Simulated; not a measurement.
# What CsYbCl3 (Pm-3m) distorts into

Wanted: the energy along a soft mode of CsYbCl3 (Pm-3m) and the structure at the end.

Program: an electronic-structure code. Level of theory: DFT PBEsol+U, scalar-relativistic, plane waves, PAW. Results are calculated unless marked as measured.

## (1) The starting structure

It takes space group Pm-3m (No. 221, cubic). Conventional cell: a = 5.375 Å, b = 5.375 Å, c = 5.375 Å, α = 90.00°, β = 90.00°, γ = 90.00°. Cs has 12 Cl at 3.80 Å nearest. Yb has 6 Cl at 2.69 Å nearest. Cl has 2 Yb at 2.69 Å and 4 Cs at 3.80 Å nearest. Farther neighbours and most contacts between anions are not listed.

Coordinates:

```cif
data_structure
_symmetry_space_group_name_H-M 'P 1'
_symmetry_Int_Tables_number 1
_cell_length_a 5.3753
_cell_length_b 5.3753
_cell_length_c 5.3753
_cell_angle_alpha 90.000
_cell_angle_beta 90.000
_cell_angle_gamma 90.000
_cell_volume 155.32
loop_
_atom_site_label
_atom_site_type_symbol
_atom_site_fract_x
_atom_site_fract_y
_atom_site_fract_z
_atom_site_occupancy
Cs1 Cs 0.00000 0.00000 0.00000 1
Yb2 Yb 0.50000 0.50000 0.50000 1
Cl3 Cl 0.50000 0.50000 0.00000 1
Cl4 Cl 0.50000 0.00000 0.50000 1
Cl5 Cl 0.00000 0.50000 0.50000 1
```

## (2) Phonons on a q mesh

The cell comes from relaxations at this level that are not shown. Stability and thermal properties need the whole zone. Linear response on a 2×2×2 q mesh gives force constants as far as a supercell of that size would, and the tensors from the zone-centre run are typed in so that the long-range dipole term is interpolated apart.

Contents of input.yaml:

```yaml
crystal:
  lattice:
    - [5.3753260302, 0.0, 0.0]
    - [0.0, 5.3753260302, 0.0]
    - [0.0, 0.0, 5.3753260302]
  atoms:
    - { symbol: Cs, position: [0.0, 0.0, 0.0] }
    - { symbol: Yb, position: [0.5, 0.5, 0.5] }
    - { symbol: Cl, position: [0.5, 0.5, 0.0] }
    - { symbol: Cl, position: [0.5, 0.0, 0.5] }
    - { symbol: Cl, position: [0.0, 0.5, 0.5] }
kpoints:
  mp_grid: { grid: [4, 4, 4] }
hamiltonian:
  xc: pbesol
  hubbard: { sites: [{ species: Yb, l: f, u_eff: 6.0 }] }
scf:
  occupations: { method: fixed }
  convergence: { dr2_threshold: 1.0e-10 }
output:
  eigenvalues: true
phonons:
  method: dfpt
  qmesh: [2, 2, 2]
  temperatures: { t_max: 1000, t_step: 50 }
  qpath:
    path:
      - [[0.0, 0.0, 0.0], [0.0, 0.5, 0.0], [0.5, 0.5, 0.0], [0.0, 0.0, 0.0], [0.5, 0.5, 0.5], [0.0, 0.5, 0.0]]
      - [[0.5, 0.5, 0.5], [0.5, 0.5, 0.0]]
    npoints: 10
  non_analytic_term:
    high_frequency_dielectric_tensor: [[3.014, 0.0, 0.0], [0.0, 3.014, 0.0], [0.0, 0.0, 3.014]]
    born_effective_charges:
      - { species: Cs, tensor: [[1.3433, 0.0, 0.0], [0.0, 1.3433, 0.0], [0.0, 0.0, 1.3433]] }
      - { species: Yb, tensor: [[2.4554, 0.0, 0.0], [0.0, 2.4554, 0.0], [0.0, 0.0, 2.4554]] }
      - { species: Cl, tensor: [[-0.9166, 0.0, 0.0], [0.0, -0.9166, 0.0], [0.0, 0.0, -1.9655]] }
      - { species: Cl, tensor: [[-0.9166, 0.0, 0.0], [0.0, -1.9655, 0.0], [0.0, 0.0, -0.9166]] }
      - { species: Cl, tensor: [[-1.9655, 0.0, 0.0], [0.0, -0.9166, 0.0], [0.0, 0.0, -0.9166]] }
    source: "zone-centre run at this cell"
```

On the command line:

```
dft run input.yaml --threads 8 --pin off --max-ram 14336MiB --backend cpu --events-out ev --progress --plain --runs-dir out
```

Numbers of over 12 decimals in the logs are rounded to 6 here.

Log:

```text
Cs: projections on atomic orbitals take those of the free atom [Kr 4d10] 5s2 5p6 6s1, of charge +0.00 (hamiltonian.pseudopotentials.projection_atoms); the dataset's partial waves leave at most 8.5e-6 of an orbital's norm unspanned inside its sphere
Yb: projections on atomic orbitals take those of the free atom [Kr 4d10] 4f14 5s2 5p6 5d0 6s2, of charge +0.00 (hamiltonian.pseudopotentials.projection_atoms); the dataset's partial waves leave at most 1.5e-4 of an orbital's norm unspanned inside its sphere
Cl: projections on atomic orbitals take those of the free atom [Ne] 3s2 3p5, of charge +0.00 (hamiltonian.pseudopotentials.projection_atoms); the dataset's partial waves leave at most 2.1e-7 of an orbital's norm unspanned inside its sphere
Engine: dft, x86_64-unknown-linux-gnu
Pseudopotentials: kind: paw
Pseudopotential: Cs, paw, valence charge 9, recommended cutoff 420 eV (normal), Cs.paw
Pseudopotential: Yb, paw, valence charge 24, recommended cutoff 420 eV (normal), Yb.paw
Pseudopotential: Cl, paw, valence charge 7, recommended cutoff 420 eV (normal), Cl.paw
Functional definition: PBEsol
  exchange = pbesol_x
  correlation = pbesol_c
Crystal: 5 atoms, lattice volume = 155.315 Å³
Basis set: ecut = 420 eV, 2969 PW (Γ), exchange–correlation on 72×72×72 points (8 copies of the dense FFT grid, shifted against one another)
Bands: 33, of which v1, the nominal top of the filled ones, is band 27 counted from 1 (26 counted from 0)
Symmetry: 48 space group operations
k-points: 10 of 64
Non-local potential: Cs, projectors of the file, l = 0: 3, l = 1: 2, l = 2: 2, l = 3: 2
Non-local potential: Yb, projectors of the file, l = 0: 3, l = 1: 2, l = 2: 2, l = 3: 3
Non-local potential: Cl, projectors of the file, l = 0: 2, l = 1: 2, l = 2: 2
PAW form: soft (Blöchl's): semilocal exchange-correlation on the pseudo side does not see the compensation charge
PAW frozen core: Cs, regenerated for the run's functional, and the local potential with it (the file was generated under x = pbe(κ = 0.804, μ = 0.219515), c = pbe(β = 0.066725))
PAW frozen core: Yb, regenerated for the run's functional, and the local potential with it (the file was generated under x = pbe(κ = 0.804, μ = 0.219515), c = pbe(β = 0.066725))
PAW frozen core: Cl, regenerated for the run's functional, and the local potential with it (the file was generated under x = pbe(κ = 0.804, μ = 0.219515), c = pbe(β = 0.066725))
PAW one-centre angular grid: Cs, 194 points (default); XC on 64 Gauss nodes
PAW one-centre angular grid: Yb, 590 points (default); XC on 64 Gauss nodes
PAW one-centre angular grid: Cl, 110 points (default); XC on 64 Gauss nodes
Initial density: superposition of atomic densities (chi_scale 0.1, normalization cell, long waves kept (reshape's long-wave potential 0.00 eV rms))
Initial wavefunctions: pseudopotential atomic-orbital guess
Functional: x = pbesol(κ = 0.804, μ = 0.123457), c = pbesol(β = 0.046)
SCF iter   1: F=—  HF=-22457.016523 eV  |F-HF|=—  |Δ(HF+E_count)|=         —  Δρ=4.07e-2  dr2=3.50e0  ethr=3.10e-3  ⟨swp⟩=5.9  Hψ=1141  notcnv=0  defer=31
preconditioner: auto → Resta (q_TF=auto, 2.288 Å⁻¹)  ε∞=4.2  [insulator: Δε(μ)=3.965 eV  Ē_g=11.796 eV  n_scr=26 (ndim 8)  ℏωp=21.1 eV  f_vac=0.015  ε∞_Penn≈4.2]
SCF iter   2: F=—  HF=-22456.276925 eV  |F-HF|=—  |Δ(HF+E_count)|=   7.40e-1  Δρ=1.68e-2  dr2=7.92e-1  ethr=3.10e-3  ⟨swp⟩=3.3  Hψ=819  notcnv=0  defer=27
SCF iter   3: F=—  HF=-22455.909379 eV  |F-HF|=—  |Δ(HF+E_count)|=   3.68e-1  Δρ=1.64e-2  dr2=6.38e-1  ethr=1.47e-3  ⟨swp⟩=3.5  Hψ=806  notcnv=0  defer=33
SCF iter   4: F=—  HF=-22455.689410 eV  |F-HF|=—  |Δ(HF+E_count)|=   2.20e-1  Δρ=6.92e-3  dr2=1.59e-1  ethr=1.18e-3  ⟨swp⟩=2.7  Hψ=535  notcnv=0  defer=35
SCF iter   5: F=—  HF=-22455.638016 eV  |F-HF|=—  |Δ(HF+E_count)|=   5.14e-2  Δρ=1.51e-3  dr2=9.01e-3  ethr=2.94e-4  ⟨swp⟩=3.6  Hψ=728  notcnv=0  defer=37
SCF iter   6: F=—  HF=-22455.637267 eV  |F-HF|=—  |Δ(HF+E_count)|=   7.49e-4  Δρ=7.93e-4  dr2=1.05e-3  ethr=1.67e-5  ⟨swp⟩=3.5  Hψ=684  notcnv=0  defer=35
SCF iter   7: F=—  HF=-22455.637078 eV  |F-HF|=—  |Δ(HF+E_count)|=   1.89e-4  Δρ=1.52e-4  dr2=4.29e-5  ethr=1.94e-6  ⟨swp⟩=2.4  Hψ=606  notcnv=0  defer=37
SCF iter   8: F=—  HF=-22455.637089 eV  |F-HF|=—  |Δ(HF+E_count)|=   1.12e-5  Δρ=2.63e-5  dr2=9.16e-7  ethr=7.94e-8  ⟨swp⟩=2.0  Hψ=561  notcnv=0  defer=35
SCF iter   9: F=—  HF=-22455.637090 eV  |F-HF|=—  |Δ(HF+E_count)|=   8.50e-7  Δρ=5.59e-6  dr2=5.56e-8  ethr=1.70e-9  ⟨swp⟩=2.0  Hψ=581  notcnv=0  defer=30
SCF iter  10: F=—  HF=-22455.637090 eV  |F-HF|=—  |Δ(HF+E_count)|=   7.26e-8  Δρ=1.81e-6  dr2=4.79e-9  ethr=1.03e-10  ⟨swp⟩=2.0  Hψ=570  notcnv=0  defer=30
SCF iter  11: F=—  HF=-22455.637090 eV  |F-HF|=—  |Δ(HF+E_count)|=   3.06e-9  Δρ=5.74e-7  dr2=5.61e-10  ethr=8.87e-12  ⟨swp⟩=2.0  Hψ=552  notcnv=0  defer=30
SCF iter  12: F=-22455.637090 eV  HF=-22455.637090 eV  |F-HF|=1.09e-11  |Δ(HF+E_count)|=  1.02e-10  Δρ=7.02e-8  dr2=1.30e-11  ethr=1.00e-12  ⟨swp⟩=16.6  Hψ=2763  notcnv=0
SCF 1 converged in 12 iterations: F = -22455.637090 eV  dr2 = 1.30e-11
  greatest PAW one-centre occupation: 0.996 electrons in one spin orbital (limit 2), on the Yb atom at site 1 (counted from 0), in its partial waves of l = 0
NSCF: frozen V_eff on 10 k-points
NSCF: frozen V_eff on 10 k-points
DFPT response loops at q = (0, 0, 0) (fractional): preconditioner auto → Resta (q_TF=auto, 2.288 Å⁻¹)  ε∞=4.4 (no band partly filled); β = 1.00, the filter's whole step (`scf.mixing.beta` (0.50) is not read by the response loops at its default; to damp them type it under 1.00, their step now; it binds the ground state too); Anderson in place of MSR1; while a model of the screening serves, it and β = 1 on shorter waves in the place of filter and β
NSCF: frozen V_eff on 36 k-points
DFPT response loops at q = (0, 0, -0.5) (fractional): mixed as the last ones told, above
NSCF: frozen V_eff on 36 k-points
DFPT response loops at q = (0, -0.5, -0.5) (fractional): mixed as the last ones told, above
NSCF: frozen V_eff on 20 k-points
DFPT response loops at q = (-0.5, -0.5, -0.5) (fractional): mixed as the last ones told, above
SCF converged after 12 iterations
Free energy (F): -22455.637090 eV
Harris-Foulkes:  -22455.637090 eV  (|F-HF|=1.09e-11)
Internal energy: -22455.637090 eV  (E = F + TS)
E sigma→0 (E₀):  -22455.637090 eV
Fermi energy:    5.240840 eV
--- Per-component energies (eV) ---
  E_band       = -182.336720
  E_kinetic    = 979.758409
  E_local      = -9086.878009  (includes V_loc(G=0)·N_el)
  E_nonlocal   = 688.353472
  E_hartree    = 3942.918070
  E_xc         = -652.769720
  E_vxc        = -693.197345  (∫ρ·V_xc dr)
  E_hubbard    = 0.075247  (on-site DFT+U / exact-exchange correction)
  E_vhub       = -41.774091  (the Hubbard potential's part of the band-sum identity)
  E_paw        = -14155.266405  (= ΣΔE_a)
  E_vpaw       = 85.564083  (= ΣTr[D̂ρ^β])
  E_aug_tail   = 0.000280  (compensation charges beyond the density's cutoff)
  E_ewald      = -4173.337084
  E_core_change = 1.508650  (= ΣΔE_core)
  E_smearing   = -0.000000  (= −TS)
  E_closure    = 0.000000  (closes the sum)
  Σ components = -22455.637090   (vs F -22455.637090, Δ=0.00e0)
--- Band table (eV; the first three rows and the last of 10) ---
  k-point 0: bands = [... 23 lower, 5.0878, 5.2408, 5.2408, 5.2408, 8.3157, 8.7887, 8.7887, 8.7887, ... 2 higher]
  k-point 1: bands = [... 23 lower, 5.0873, 5.1293, 5.2103, 5.2103, 8.9499, 9.0454, 9.4843, 9.4843, ... 2 higher]
  k-point 2: bands = [... 23 lower, 5.0705, 5.0871, 5.1958, 5.1958, 9.1604, 10.1010, 10.1076, 10.5608, ... 2 higher]
  k-point 9: bands = [... 23 lower, 4.9807, 4.9885, 4.9885, 4.9885, 9.9487, 9.9487, 9.9487, 10.5384, ... 2 higher]
Occupation matrices written to <dir>
--- Phonons (Γ-DFPT): 4 representative perturbations + reference (Σ response iterations 28) ---
  ASR residual: 1.120e-4 → 0.000e0 eV/Å²; symmetrization residual: 3.235e-8 eV/Å²
  ASR residual per site (eV/Å²): 1.07e-5 1.12e-4 3.88e-5 3.88e-5 3.88e-5
  Γ frequencies (cm⁻¹): 0.00 0.00 0.00 35.71 35.71 35.71 57.86 57.86 57.86 74.73 74.73 74.73 235.18 235.18 235.18
--- Phonons (arbitrary-q DFPT): 4 irreducible q on the 2×2×2 mesh ---
  q = [0.0000, 0.0000, 0.0000] (star 1, of the zone-centre solve; hermiticity 1.03e-8, symmetrization 1.69e-11): -0.00 -0.00 0.00 35.71 35.71 35.71 57.86 57.86 57.86 74.73 74.73 74.73 235.18 235.18 235.18
  q = [0.0000, 0.0000, -0.5000] (star 3, 9 solved perturbations in 126 linear systems a pass and spin channel, the states on 18 of 64 k-point pairs; hermiticity 7.10e-9, symmetrization 3.32e-11): 29.89 29.89 32.86 32.86 50.61 64.20 70.33 70.33 71.98 71.98 84.91 124.71 234.57 234.57 259.94
  q = [0.0000, -0.5000, -0.5000] (star 3, 9 solved perturbations in 126 linear systems a pass and spin channel, the states on 18 of 64 k-point pairs; hermiticity 1.73e-8, symmetrization 1.83e-11): -27.26 29.85 34.07 34.07 47.73 71.26 71.26 73.43 73.43 113.58 114.40 114.40 230.39 233.90 269.72
  q = [-0.5000, -0.5000, -0.5000] (star 1, 4 solved perturbations in 53 linear systems a pass and spin channel, the states on 10 of 64 k-point pairs; hermiticity 1.40e-8, symmetrization 1.91e-11): -30.08 -30.08 -30.08 34.07 34.07 34.07 105.43 105.43 105.43 110.93 110.93 110.93 229.76 229.76 276.30
  sum rule: each row above includes the acoustic sum rule's correction from the zone centre's row sums; it moved no ω² by more than (0.55 cm⁻¹)²
  mesh force constants: q→R imaginary residual 4.47e-18; ASR residual 1.120e-4 → 0.000e0 eV/Å²; symmetrization residual 1.066e-14 eV/Å²
  interpolated dispersion: 63 rows × 15 modes
  density of states and harmonic sums: on the 12×12×12 q-mesh, interpolated from the force constants of a 2×2×2 supercell (with the dipole–dipole term of supplied tensors)
  largest difference from the sums on the solved wave vectors: F 2.52e-1 eV, S 3.28e-4 and C_V 7.58e-5 eV/K
  zero-point energy: 0.091774 eV/cell   skipped modes (ω ≤ 0): 36, of them read as no rigid motion or as one in doubt: 33 (2.431e-1 modes/cell left out, lowest -30.08 cm⁻¹)   left out of the sums: 1.63e-2 of the cell's modes: C_V's classical limit lies that fraction below 3 k_B per atom; for a crystal, a wire or a layer, F and S can be off by more, and a phonons.interpolated_qmesh denser along its periods is the remedy for the sampling
```

Wall time 40 s (8 threads of Intel Xeon Platinum 8559C (Emerald Rapids), shared host); peak memory 2.5 GiB; 4.2 min of CPU time.

A gap read on the k-mesh alone can miss the band edges.

This step gave:

- gap on the k-mesh: 3.075 eV
- volume per atom: 31.06 Å³
- sum-rule residual before enforcement: 1.12e-4 eV/Å²
- lowest frequency on the path: -30.08 cm⁻¹
- point group: m-3m
- highest frequency on the path or at a solved wavevector: 276.3 cm⁻¹
- highest optical mode at the zone centre (no LO-TO term): 235.2 cm⁻¹
- lowest optical zone-centre mode: 35.71 cm⁻¹
- lowest mode on the q mesh (acoustic modes at Γ apart): -30.08 cm⁻¹

Frequencies (cm⁻¹) solved at each irreducible wavevector; negative means imaginary. Frequencies by wavevector, by row:

```csv
q in reciprocal lattice units,star,mode 1,mode 2,mode 3,mode 4,mode 13,mode 14,mode 15
0 0 0,1,0,0,0,35.7,235.2,235.2,235.2
0 0 -0.5,3,29.9,29.9,32.9,32.9,234.6,234.6,259.9
0 -0.5 -0.5,3,-27.3,29.9,34.1,34.1,230.4,233.9,269.7
-0.5 -0.5 -0.5,1,-30.1,-30.1,-30.1,34.1,229.8,229.8,276.3
```

Interpolated from a 2×2×2 q mesh, with the LO-TO term (at Γ the limit along the path; where Γ stands inside the path, tables give the limit on arrival). Phonon branches along the path, in cm⁻¹:

```csv
point,branch 1,branch 2,branch 3,branch 4,branch 12,branch 13,branch 14,branch 15
Γ,0,0,0,36,110,235,235,264
halfway,20,20,35,35,114,235,235,262
X,30,30,33,33,125,235,235,260
halfway,30,30,32,41,122,232,234,266
M,-27,30,34,34,114,230,234,270
halfway,27,33,38,38,115,232,235,265
Γ,0,0,0,36,110,235,235,264
halfway,33,33,36,40,114,232,232,268
R,-30,-30,-30,34,111,230,230,276
halfway,26,29,33,37,120,231,232,270
X,30,30,33,33,125,235,235,260
jump to R,-30,-30,-30,34,111,230,230,276
halfway,-29,28,28,32,114,230,232,273
M,-27,30,34,34,114,230,234,270
```

Symmetry leaves 4 wavevectors to solve. The lowest mode among them, the acoustic zeros apart, lies at q = (-0.5, -0.5, -0.5) and is imaginary, 30.1i cm⁻¹, so the energy falls along it.

## (3) The mode frozen in, largest atomic shift 0 Å

The mode followed lies at q = (-0.5, -0.5, -0.5) with frequency 30.1i cm⁻¹ and is 3-fold degenerate, the softest among the wavevectors solved. At small amplitude the distorted cell has space group no. 74 by a symmetry search on the positions. The undistorted cell that holds it gives the zero of energy on the same k mesh.

System of this step: CsYbCl3. The structure is cubic, space group Pm-3m (No. 221). Conventional cell: a = 5.375 Å, b = 5.375 Å, c = 5.375 Å, α = 90.00°, β = 90.00°, γ = 90.00°. Nearest to Cs lie 12 Cl at 3.80 Å. Yb has 6 Cl at 2.69 Å nearest. Nearest to Cl lie 2 Yb at 2.69 Å and 4 Cs at 3.80 Å. Farther neighbours and most contacts between anions are not listed.

Contents of input.yaml:

```yaml
crystal:
  lattice:
    - [5.3753260302, 5.3753260302, 0.0]
    - [5.3753260302, 0.0, 5.3753260302]
    - [5.3753260302, 0.0, -5.3753260302]
  atoms:
    - { symbol: Cs, position: [0.0, 0.5, 0.5] }
    - { symbol: Cs, position: [0.0, 0.0, 1.0] }
    - { symbol: Yb, position: [0.5, 0.25, 0.75] }
    - { symbol: Yb, position: [0.5, 0.75, 0.25] }
    - { symbol: Cl, position: [0.5, 0.5, 0.5] }
    - { symbol: Cl, position: [0.5, 0.0, 0.0] }
    - { symbol: Cl, position: [0.0, 0.0, 0.5] }
    - { symbol: Cl, position: [0.0, 0.5, 0.0] }
    - { symbol: Cl, position: [0.5, 0.5, 0.0] }
    - { symbol: Cl, position: [0.5, 0.0, 0.5] }
kpoints:
  mp_grid: { grid: [4, 4, 4] }
hamiltonian:
  xc: pbesol
  hubbard: { sites: [{ species: Yb, l: f, u_eff: 6.0 }] }
scf:
  occupations: { method: gaussian, width: 0.02 }
output:
  forces: true
  stress: true
  eigenvalues: true
```

Log:

```text
[...]
Crystal: 10 atoms, lattice volume = 310.631 Å³
Basis set: ecut = 420 eV, 5985 PW (Γ), exchange–correlation on 108×108×108 points (8 copies of the dense FFT grid, shifted against one another)
Bands: 65, of which v1, the nominal top of the filled ones, is band 54 counted from 1 (53 counted from 0)
Symmetry: 96 space group operations
[...]
k-points: 8 of 64
[...]
k-point 0: bands = [... 50 lower, 5.0879, 5.2410, 5.2410, 5.2410, 8.3158, 8.7889, 8.7889, 8.7889, ... 7 higher]
  k-point 1: bands = [... 50 lower, 5.0759, 5.1594, 5.1899, 5.1899, 8.8907, 9.1518, 9.1518, 9.2086, ... 7 higher]
  k-point 2: bands = [... 50 lower, 5.0956, 5.0956, 5.0956, 5.0956, 9.7164, 9.7164, 9.8713, 9.8713, ... 7 higher]
  k-point 7: bands = [... 50 lower, 5.1173, 5.1173, 5.1329, 5.1329, 9.7612, 9.7612, 10.4823, 10.4823, ... 7 higher]
Occupation matrices written to <dir>
[key lines of the parts left out:]
SCF converged after 9 iterations
Free energy (F): -44911.276248 eV
Fermi energy:    6.778462 eV
P = ⅓ Tr σ = -0.0010 GPa (-0.010 kbar)
```

It took 1.9 s on 8 threads; peak memory 1.2 GiB; 12 s of CPU time.

This step gave:

| Property | Result |
| --- | --- |
| pressure | -9.65e-4 GPa |
| energy from the undistorted cell | 0 meV/atom |

At this level the gap is 3.07 eV on the k-mesh of the self-consistent run, which can miss the band edges.

## (4) The mode frozen in, largest atomic shift 0.32 Å

The atoms are moved along the unstable eigenvector, the largest shift by 0.32 Å, with the cell fixed.

input.yaml, the sections that differ from step 3:

```yaml
crystal:
  lattice:
    - [5.3753260302, 5.3753260302, 0.0]
    - [5.3753260302, 0.0, 5.3753260302]
    - [5.3753260302, 0.0, -5.3753260302]
  atoms:
    - { symbol: Cs, position: [0.0, 0.5, 0.5] }
    - { symbol: Cs, position: [0.0, 0.0, 1.0] }
    - { symbol: Yb, position: [0.5, 0.25, 0.75] }
    - { symbol: Yb, position: [0.5, 0.75, 0.25] }
    - { symbol: Cl, position: [0.4579050333, 0.5420949667, 0.5420949667] }
    - { symbol: Cl, position: [0.5420949667, -0.0420949667, -0.0420949667] }
    - { symbol: Cl, position: [0.0, 0.0210474833, 0.4789525167] }
    - { symbol: Cl, position: [0.0, 0.4789525167, 0.0210474833] }
    - { symbol: Cl, position: [0.5, 0.4789525167, 0.0210474833] }
    - { symbol: Cl, position: [0.5, 0.0210474833, 0.4789525167] }
# kpoints, hamiltonian, scf, output: as in step 3
```

Log:

```text
[...]
Crystal: 10 atoms, lattice volume = 310.631 Å³
Basis set: ecut = 420 eV, 5985 PW (Γ), exchange–correlation on 108×108×108 points (8 copies of the dense FFT grid, shifted against one another)
Bands: 65, of which v1, the nominal top of the filled ones, is band 54 counted from 1 (53 counted from 0)
Symmetry: 8 space group operations
[...]
k-points: 18 of 64
[...]
k-point 0: bands = [... 50 lower, 5.0335, 5.1785, 5.1790, 5.1845, 8.3044, 8.8141, 8.8456, 8.8775, ... 7 higher]
  k-point 1: bands = [... 50 lower, 5.0215, 5.1044, 5.1310, 5.1355, 8.8858, 9.1550, 9.2020, 9.2246, ... 7 higher]
  k-point 2: bands = [... 50 lower, 5.0397, 5.0418, 5.0442, 5.0462, 9.7162, 9.7241, 9.8404, 9.8462, ... 7 higher]
  k-point 17: bands = [... 50 lower, 5.0644, 5.0644, 5.0802, 5.0802, 9.7291, 9.7291, 10.2889, 10.2889, ... 7 higher]
Occupation matrices written to <dir>
[key lines of the parts left out:]
SCF converged after 9 iterations
Free energy (F): -44911.286432 eV
Fermi energy:    6.744422 eV
P = ⅓ Tr σ = -0.1035 GPa (-1.035 kbar)
```

The job ended after 3.6 s (8 threads; peak memory 1.6 GiB).

This step gave:

```
pressure                         : -0.1035 GPa
gap on the k-mesh                : 3.120 eV
energy from the undistorted cell : -1.018 meV/atom
```

The energy, extrapolated to zero smearing, is -1.02 meV/atom against the undistorted cell.

The run ends at a pressure of -0.10 GPa, with forces up to 0.028 eV/Å.

(Part 1 of 3 ends here.)

[Logs are printed without paths, hosts, clocks, repeated set-up lines and the standing remarks that a program may print on its own settings, such as how far it seeks lower states.]

[Hosts, paths, dates, database ids (printed as entryN), source tags and the programs' standing remarks are cut or masked in the printed files.]
